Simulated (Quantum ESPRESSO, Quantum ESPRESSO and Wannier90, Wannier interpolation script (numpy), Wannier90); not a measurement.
## W: Hall response at cheaper and tighter settings

Aim: repeat the whole chain for W with tighter settings, and see what each step buys.

Program: Quantum ESPRESSO and Wannier90. Level of theory: PBE, plane waves, spinors with spin–orbit coupling; Wannier interpolation. Results are calculated unless marked as measured.

### Step 1. Set-up

Symmetry: Im-3m, No. 229, cubic system. Conventional cell: a = 3.165 Å, b = 3.165 Å, c = 3.165 Å, α = 90.00°, β = 90.00°, γ = 90.00°. Nearest to W lie 8 W at 2.74 Å.

The cell is taken from the Crystallography Open Database. 

### Step 2. SCF on spinors, Quantum ESPRESSO

Without spin–orbit coupling the spin Hall conductivity of a non-magnetic crystal vanishes, so the run uses two-component states. It also sets the energy scale for the windows of the Wannier step.

File scf.in:

```
&control
  calculation = 'scf', prefix = 'w', outdir = './tmp', pseudo_dir = './pseudo'
/
&system
  ibrav = 0, nat = 1, ntyp = 1
  ecutwfc = 56
  occupations = 'smearing', smearing = 'fd', degauss = 0.003675
  nbnd = 29
  noncolin = .true., lspinorb = .true.
/
&electrons
  conv_thr = 1e-09, mixing_beta = 0.4, mixing_mode = 'plain', electron_maxstep = 100
/
CELL_PARAMETERS angstrom
 -1.58234500 1.58234500 1.58234500
 1.58234500 -1.58234500 1.58234500
 1.58234500 1.58234500 -1.58234500
ATOMIC_SPECIES
 W 1.0 W.upf
ATOMIC_POSITIONS crystal
 W 0.00000000 0.00000000 0.00000000
K_POINTS automatic
 8 8 8 0 0 0
```

Command:

```
$ OMP_NUM_THREADS=1 mpirun -n 8 pw.x -nk 8 -in scf.in > scf.out
```

Output:

```text
[excerpt: banner, timings and solver notes left out]
Program PWSCF v.7.5 starts
     bravais-lattice index     =            0
     lattice parameter (alat)  =       5.1792  a.u.
     unit-cell volume          =     106.9449 (a.u.)^3
     number of atoms/cell      =            1
     number of atomic types    =            1
     number of electrons       =        14.00
     number of Kohn-Sham states=           29
[...]
Called by electrons:
     Called by c_bands:
     Called by *egterg:
     Called by h_psi:
                                        0.00s GPU  (     140 calls)
     General routines
     Parallel routines
=------------------------------------------------------------------------------=
   JOB DONE.
=------------------------------------------------------------------------------=
=------------------------------------------------------------------------------=
   JOB DONE.
=------------------------------------------------------------------------------=
[key lines of the parts left out:]
!    total energy              =    -152.00160153 Ry
the Fermi energy is    22.4409 ev
convergence has been achieved in   7 iterations
```

Wall time 3.2 s (8 MPI ranks of Arm Neoverse V1, shared host).

Read from the output:

```
Fermi energy : 22.44 eV
```

The run, held to time reversal, converged; its Fermi energy lies at 22.44 eV on this program's zero.

### Step 3. States on the Wannier mesh

This interface needs every point of a uniform mesh, without symmetry, and many empty states for the outer window.

File nscf.in:

```
&control
  calculation = 'nscf', prefix = 'w', outdir = './tmp', pseudo_dir = './pseudo', verbosity = 'low'
/
&system
  ibrav = 0, nat = 1, ntyp = 1
  ecutwfc = 56
  occupations = 'smearing', smearing = 'fd', degauss = 0.003675
  nbnd = 46
  noncolin = .true., lspinorb = .true.
  nosym = .true., noinv = .true.
/
&electrons
  conv_thr = 1e-09, mixing_beta = 0.4, mixing_mode = 'plain', electron_maxstep = 100, diago_full_acc = .true.
/
CELL_PARAMETERS angstrom
 -1.58234500 1.58234500 1.58234500
 1.58234500 -1.58234500 1.58234500
 1.58234500 1.58234500 -1.58234500
ATOMIC_SPECIES
 W 1.0 W.upf
ATOMIC_POSITIONS crystal
 W 0.00000000 0.00000000 0.00000000
K_POINTS crystal
125
 0.0000000000 0.0000000000 0.0000000000 0.00800000
 0.0000000000 0.0000000000 0.2000000000 0.00800000
 0.0000000000 0.0000000000 0.4000000000 0.00800000
 ... (the rest of the uniform mesh)
```

Command:

```
$ OMP_NUM_THREADS=1 mpirun -n 8 pw.x -nk 8 -in nscf.in > nscf.out
```

Output:

```text
[excerpt: banner, timings and solver notes left out]
[banner, memory and clock lines left out]
     bravais-lattice index     =            0
     lattice parameter (alat)  =       5.1792  a.u.
     unit-cell volume          =     106.9449 (a.u.)^3
     number of atoms/cell      =            1
     number of atomic types    =            1
     number of electrons       =        14.00
     number of Kohn-Sham states=           46
     kinetic-energy cutoff     =      56.0000  Ry
     charge density cutoff     =     224.0000  Ry
[...]
Dense  grid:     6051 G-vectors     FFT dimensions: (  25,  25,  25)
     The potential is recalculated from file :
     ./tmp/w.save/charge-density
     Starting wfcs are   20 randomized atomic wfcs +   26 random wfcs
     Band Structure Calculation
     End of band structure calculation
     Number of k-points >= 100: set verbosity='high' to print the bands.
     the Fermi energy is    22.1190 ev
     (compare with:    22.4409 eV, computed in scf)
     XML data file, pseudopotentials, collected wavefunctions
                                        0.00s GPU  (     763 calls)
                                        0.00s GPU  (     763 calls)
```

Elapsed: 18 s, on 8 MPI ranks.

### Step 4. Overlaps, projections and spin matrices

Overlaps between neighbouring points give spreads and the position operator; the spin matrices serve the spin current.

File pw2wan.in:

```
&inputpp
  outdir = './tmp', prefix = 'w', seedname = 'w'
  write_mmn = .true., write_amn = .true., write_spn = .true., spn_formatted = .true.
/
```

Command:

```
$ OMP_NUM_THREADS=1 mpirun -n 8 pw2wannier90.x -in pw2wan.in > pw2wannier90.out
```

Output:

```text
[excerpt: banner, timings and solver notes left out]
[banner, memory and clock lines left out]
     Reading nscf_save data
     ./tmp/w.save/
     IMPORTANT: XC functional enforced from input :
     Exchange-correlation= PBE
                           (   1   4   3   4   0   0   0)
     Any further DFT definition will be discarded
     Please, verify this is what you really want
     Reading collected, re-writing distributed wavefunctions
      Spin CASE ( non-collinear )
  Wannier mode is: standalone
  -----------------
  *** Reading nnkp
  -----------------
[...]
0.000000    0.000000    0.000000  1  1  1    1.000000
[... cut ...]
  *** Compute  A projections
  Number of local k points =      125
  AMN calculated
  ---------------
  *** Compute  M
  ---------------
  Number of local k points =      125
  MMN calculated
  ------------------
  *** Compute  Spin
  ------------------
  Number of local k points =      125
  SPIN calculated
  *** Orbital terms are not computed
  *** SHC terms are not computed
  ----------------
  *** Write bands
  ----------------
  *** Plot info is not printed
  *** Parity info is not printed
  ------------
  *** Stop pp
  ------------
     Internal routines:
     Internal routines:
```

It took 8.6 s on 8 MPI ranks; 68 s of CPU time.

### Step 5. Wannier90

The subspace is chosen for smoothness across the zone with the frozen states kept; with no localisation steps the functions are the projections of the trial orbitals on that subspace.

File w.win:

```
num_wann = 18
num_bands = 38
exclude_bands = 1-8
dis_win_max = 64.56
dis_froz_max = 24.44
dis_num_iter = 100
dis_conv_tol = 1e-7
dis_mix_ratio = 0.8
num_iter = 0
conv_tol = 1e-6
conv_window = 4
num_print_cycles = 50
guiding_centres = true
spinors = true
spn_formatted = true
write_u_matrices = true
begin projections
f=0.000000,0.000000,0.000000:s;p;d
end projections
begin unit_cell_cart
ang
 -1.58234500 1.58234500 1.58234500
 1.58234500 -1.58234500 1.58234500
 1.58234500 1.58234500 -1.58234500
end unit_cell_cart
begin atoms_frac
W 0.00000000 0.00000000 0.00000000
end atoms_frac
mp_grid = 5 5 5
begin kpoints
 0.0000000000 0.0000000000 0.0000000000
 0.0000000000 0.0000000000 0.2000000000
 0.0000000000 0.0000000000 0.4000000000
 ... (the rest of the uniform mesh)
end kpoints
```

Command:

```
$ OMP_NUM_THREADS=1 mpirun -n 8 wannier90.x w > wannier90.out
```

Output:

```text
[excerpt: banners, tables of k-points and intermediate centres left out]
                                    SYSTEM
                                    ------
                              Lattice Vectors (Ang)
                    a_1    -1.582345   1.582345   1.582345
                    a_2     1.582345  -1.582345   1.582345
                    a_3     1.582345   1.582345  -1.582345
                   Unit Cell Volume:      15.84760  (Ang^3)
                        Reciprocal-Space Vectors (Ang^-1)
                    b_1     0.000000   1.985403   1.985403
[...]
 All done: wannier90 exiting
```

Numbers from this step:

```yaml
gauge_invariant_spread: 16.00 Å²
diagonal_spread: 0.001961 Å²
off_diagonal_spread: 11.16 Å²
total_spread: 27.16 Å²
```

Interpolated by postw90 (geninterp) along a path through the zone, the model misses the run's bands near the Fermi energy by 55 meV r.m.s. (239 meV at most).

### Step 6. Berry-phase sums

Now the model is summed over the zone. Several meshes show the convergence; the finer ones use the symmetry of the state to skip equivalent points.

A script takes Wannier90's subspace and gauge as they are, with no iterations of its own, and reads the exact spin matrices. Pairs of states closer than 0.02 eV are damped in the spin and orbital sums (the key broadening serves the optics alone). Meshes are rounded to multiples of the Wannier mesh, and the results are averaged over the point group, which imposes its zeros and equalities. 

File berry.in:

```
seed = w
model = wannier90
reduce_mesh = true
fermi_energy = 22.44095
temperature = 300
threads = 8
electrons = 6
meshes = 45 45 45  95 95 95  140 140 140
outer_window = 12.73 64.56
frozen_window = 12.73 24.44
broadening = 0.2
```

Command:

```
$ python berry.py berry.in
```

Output:

```text
Wannier interpolation of Berry-phase quantities

 bands 38, functions 18, k-points 125 (5 5 5), neighbours 12
 states in the outer window: 34 to 36; frozen: 4 to 10
 subspace: Omega_I = 15.9956 A^2 [...]; least singular value of the projections 4.17e-02; [...]; share on the trial orbitals 0.9681
 total spread 27.1624 A^2
   n      centre (A)                     spread (A^2)
   1    0.0000    0.0000    0.0000     1.9944
   2    0.0000    0.0000    0.0000     1.9944
   3    0.0000    0.0000    0.0000     2.1181
   4    0.0000    0.0000    0.0000     2.1181
   5    0.0000    0.0000    0.0000     2.1182
   6    0.0000    0.0000    0.0000     2.1182
[...]
sums are averaged over 96 operations of the point group (48 with time reversal)
 Fermi level of the model for 6 electrons at 300 K: 22.6307 eV (+190 meV from the typed one)
 model ready after 2 s

 anomalous Hall conductivity at the Fermi level (S/cm)
   mesh            T = 0: yz          zx          xy    |  T: yz          zx          xy       seconds   points summed
   45   45   45          0.0         0.0         0.0  |         0.0         0.0         0.0       6.5     91125
   95   95   95          0.0         0.0         0.0  |         0.0         0.0         0.0       2.2     27500
  140  140  140          0.0         0.0         0.0  |         0.0         0.0         0.0       5.6     78000
 mesh 45 45 45: spin Hall z:xy x:yz y:zx    -773.3    -773.3    -773.3; orbital    4839.7    4839.7    4839.7; Nernst   0.000   0.000   0.000
 mesh 95 95 95: spin Hall z:xy x:yz y:zx    -773.0    -773.0    -773.0; orbital    4842.7    4842.7    4842.7; Nernst   0.000   0.000   0.000
 mesh 140 140 140: spin Hall z:xy x:yz y:zx    -773.0    -773.0    -773.0; orbital    4841.4    4841.4    4841.4; Nernst   0.000   0.000   0.000
 largest part removed by the averaging on the shifted mesh 45 45 45 (noise of model and mesh): ahc 0, shc 3, ohc 24

 at the Fermi level, T = 300 K: states below 6.000, density of states 0.383 /eV a cell
[...]
plasma energies xx yy zz (eV):    7.053    7.053    7.053
[...]
spin Hall conductivity ((hbar/e) S/cm); rows current, columns field
   x         0.0        0.0        0.0
             0.0        0.0     -773.0
             0.0      773.0        0.0
   y         0.0        0.0      773.0
             0.0        0.0        0.0
          -773.0        0.0        0.0
   z         0.0     -773.0        0.0
           773.0        0.0        0.0
             0.0        0.0        0.0
 orbital (atom-centred) Hall conductivity ((hbar/e) S/cm); rows current, columns field
   x         0.0        0.0        0.0
             0.0        0.0     4841.4
             0.0    -4841.4        0.0
   y         0.0        0.0    -4841.4
             0.0        0.0        0.0
          4841.4        0.0        0.0
   z         0.0     4841.4        0.0
         -4841.4        0.0        0.0
             0.0        0.0        0.0
[...]
done after 17 s
```

Wall time 17 s (8 threads); peak memory 0.22 GiB; 2 min of CPU time.

The model misses the run's bands near the Fermi energy by more than 50 meV r.m.s. or 400 meV, so its sums are not taken as properties.

Numbers from this step:

```yaml
least_singular_value_of_the_projections: 0.04171
miss_along_the_path_near_the_fermi_energy_r_m_s: 0.0548 eV
miss_along_the_path_near_the_fermi_energy_largest: 0.2387 eV
```

### Step 7. The state with spin–orbit coupling, Quantum ESPRESSO

The chain is run anew with the cutoff, the self-consistent mesh, the Wannier mesh and the top of the frozen window raised together, so their effects aren't told apart.

Changes to scf.in since step 2:

```diff
@@ -5,3 +5,3 @@
   ibrav = 0, nat = 1, ntyp = 1
-  ecutwfc = 56
+  ecutwfc = 63
   occupations = 'smearing', smearing = 'fd', degauss = 0.003675
@@ -22,2 +22,2 @@
 K_POINTS automatic
- 8 8 8 0 0 0
+ 9 9 9 0 0 0
```

Command:

```
$ OMP_NUM_THREADS=1 mpirun -n 8 pw.x -nk 8 -in scf.in > scf.out
```

Output:

```text
[excerpt: banner, timings and solver notes left out]
[banner, memory and clock lines left out]
     bravais-lattice index     =            0
     lattice parameter (alat)  =       5.1792  a.u.
     unit-cell volume          =     106.9449 (a.u.)^3
     number of atoms/cell      =            1
     number of atomic types    =            1
     number of electrons       =        14.00
     number of Kohn-Sham states=           29
[...]
The total energy is F=E-TS. E is the sum of the following terms:
     one-electron contribution =     -15.53135154 Ry
     hartree contribution      =      16.06481579 Ry
     xc contribution           =     -33.26411908 Ry
     ewald contribution        =    -119.27129789 Ry
     convergence has been achieved in   9 iterations
     XML data file, charge density, pseudopotentials, collected wavefunctions
                                        0.00s GPU  (     209 calls)
                                        0.00s GPU  (     209 calls)
[key lines of the parts left out:]
!    total energy              =    -152.00260004 Ry
the Fermi energy is    22.6628 ev
```

It took 6.5 s on 8 MPI ranks.

This step gave:

| Item | Value |
| --- | --- |
| Fermi energy | 22.66 eV |

The run, held to time reversal, converged; its Fermi energy lies at 22.66 eV on this program's zero.

Against the run before, the free energy moves by -14 meV an atom.

### Step 8. Wannier90

Wannier90 is run for this member, with no localisation steps.

Changes to w.win since step 5:

```diff
@@ -3,4 +3,4 @@
 exclude_bands = 1-8
-dis_win_max = 64.56
-dis_froz_max = 24.44
+dis_win_max = 64.8
+dis_froz_max = 25.66
 dis_num_iter = 100
@@ -28,7 +28,7 @@
 end atoms_frac
-mp_grid = 5 5 5
+mp_grid = 6 6 6
 begin kpoints
  0.0000000000 0.0000000000 0.0000000000
- 0.0000000000 0.0000000000 0.2000000000
- 0.0000000000 0.0000000000 0.4000000000
+ 0.0000000000 0.0000000000 0.1666666667
+ 0.0000000000 0.0000000000 0.3333333333
  ... (the rest of the uniform mesh)
```

Command:

```
$ OMP_NUM_THREADS=1 mpirun -n 8 wannier90.x w > wannier90.out
```

Output:

```text
[excerpt: banners, tables of k-points and intermediate centres left out]
                                    SYSTEM
                                    ------
                              Lattice Vectors (Ang)
                    a_1    -1.582345   1.582345   1.582345
                    a_2     1.582345  -1.582345   1.582345
                    a_3     1.582345   1.582345  -1.582345
                   Unit Cell Volume:      15.84760  (Ang^3)
                        Reciprocal-Space Vectors (Ang^-1)
                    b_1     0.000000   1.985403   1.985403
[...]
 All done: wannier90 exiting
```

This step gave:

| Item | Value |
| --- | --- |
| gauge-invariant spread | 16.69 Å² |
| diagonal spread | 0.003061 Å² |
| off-diagonal spread | 11.84 Å² |
| total spread | 28.53 Å² |

Interpolated by postw90 (geninterp) along a path through the zone, the model misses the run's bands near the Fermi energy by 16 meV r.m.s. (61 meV at most).

### Step 9. Sums over the zone

The same sums are made on Wannier90's model.

File berry.in:

```
seed = w
model = wannier90
reduce_mesh = true
fermi_energy = 22.66284
temperature = 300
threads = 8
electrons = 6
meshes = 42 42 42  96 96 96  138 138 138
outer_window = 12.73 64.8
frozen_window = 12.73 25.66
broadening = 0.2
```

Command:

```
$ python berry.py berry.in
```

Output:

```text
Wannier interpolation of Berry-phase quantities

 bands 38, functions 18, k-points 216 (6 6 6), neighbours 12
 states in the outer window: 30 to 36; frozen: 4 to 12
 subspace: Omega_I = 16.6946 A^2 [...]; least singular value of the projections 4.18e-02; [...]; share on the trial orbitals 0.9707
 total spread 28.5334 A^2
   n      centre (A)                     spread (A^2)
   1    0.0000    0.0000    0.0000     2.1011
   2    0.0000    0.0000    0.0000     2.1011
   3    0.0000    0.0000    0.0000     2.2657
   4    0.0000    0.0000    0.0000     2.2657
   5    0.0000    0.0000    0.0000     2.2659
   6    0.0000    0.0000    0.0000     2.2659
[...]
sums are averaged over 96 operations of the point group (48 with time reversal)
 Fermi level of the model for 6 electrons at 300 K: 22.5876 eV (-75 meV from the typed one)
 model ready after 4 s

 anomalous Hall conductivity at the Fermi level (S/cm)
   mesh            T = 0: yz          zx          xy    |  T: yz          zx          xy       seconds   points summed
   42   42   42          0.0         0.0         0.0  |         0.0         0.0         0.0       5.7     74088
   96   96   96          0.0         0.0         0.0  |         0.0         0.0         0.0       2.7     31320
  138  138  138          0.0         0.0         0.0  |         0.0         0.0         0.0       6.2     78624
 mesh 42 42 42: spin Hall z:xy x:yz y:zx    -809.8    -809.8    -809.8; orbital    4865.2    4865.2    4865.2; Nernst   0.000   0.000   0.000
 mesh 96 96 96: spin Hall z:xy x:yz y:zx    -811.2    -811.2    -811.2; orbital    4863.4    4863.4    4863.4; Nernst   0.000   0.000   0.000
 mesh 138 138 138: spin Hall z:xy x:yz y:zx    -810.7    -810.7    -810.7; orbital    4863.9    4863.9    4863.9; Nernst   0.000   0.000   0.000
 largest part removed by the averaging on the shifted mesh 42 42 42 (noise of model and mesh): ahc 0, shc 2, ohc 20

 at the Fermi level, T = 300 K: states below 6.000, density of states 0.374 /eV a cell
[...]
plasma energies xx yy zz (eV):    6.875    6.875    6.875
[...]
spin Hall conductivity ((hbar/e) S/cm); rows current, columns field
   x         0.0        0.0        0.0
             0.0        0.0     -810.7
             0.0      810.7        0.0
   y         0.0        0.0      810.7
             0.0        0.0        0.0
          -810.7        0.0        0.0
   z         0.0     -810.7        0.0
           810.7        0.0        0.0
             0.0        0.0        0.0
 orbital (atom-centred) Hall conductivity ((hbar/e) S/cm); rows current, columns field
   x         0.0        0.0        0.0
             0.0        0.0     4863.9
             0.0    -4863.9        0.0
   y         0.0        0.0    -4863.9
             0.0        0.0        0.0
          4863.9        0.0        0.0
   z         0.0     4863.9        0.0
         -4863.9        0.0        0.0
             0.0        0.0        0.0
[...]
done after 18 s
```

Run time: 19 s. Hardware: 8 threads; peak memory 0.33 GiB; 2.1 min of CPU time.

Counting electrons on the dense mesh moves the Fermi energy by -75 meV from the typed one; the mesh and smearing of the self-consistent run and the miss of the model all enter. All sums of the script use the moved value.

The model follows the run's bands within 1.5 eV of the Fermi energy to 16 meV r.m.s. and 61 meV at worst, inside the 50 and 400 meV that were set as limits.

On the meshes from coarse to fine the spin Hall component z:xy at 300 K reads -810, -811 and -811 (hbar/e) S/cm. The last step changes it by under 1 %, so at the Fermi energy the sum has settled for this model.

(Continued in part 2 of 2.)

[Logs and program files are shortened in this print: banners, set-up blocks, solver, clock and traceback lines can be left out without a mark of their own.]

[Logs are printed without paths, hosts, clocks, repeated set-up lines and the standing remarks that a program may print on its own settings, such as how far it seeks lower states.]

[Hosts, paths, dates, database ids (printed as entryN), source tags and the programs' standing remarks are cut or masked in the printed files.]

[Where a cell is said to come from a database of computed structures, the database is the Materials Project.]

[Lattice constants of own cells that a recipe calls measured were typed without a cited source.]
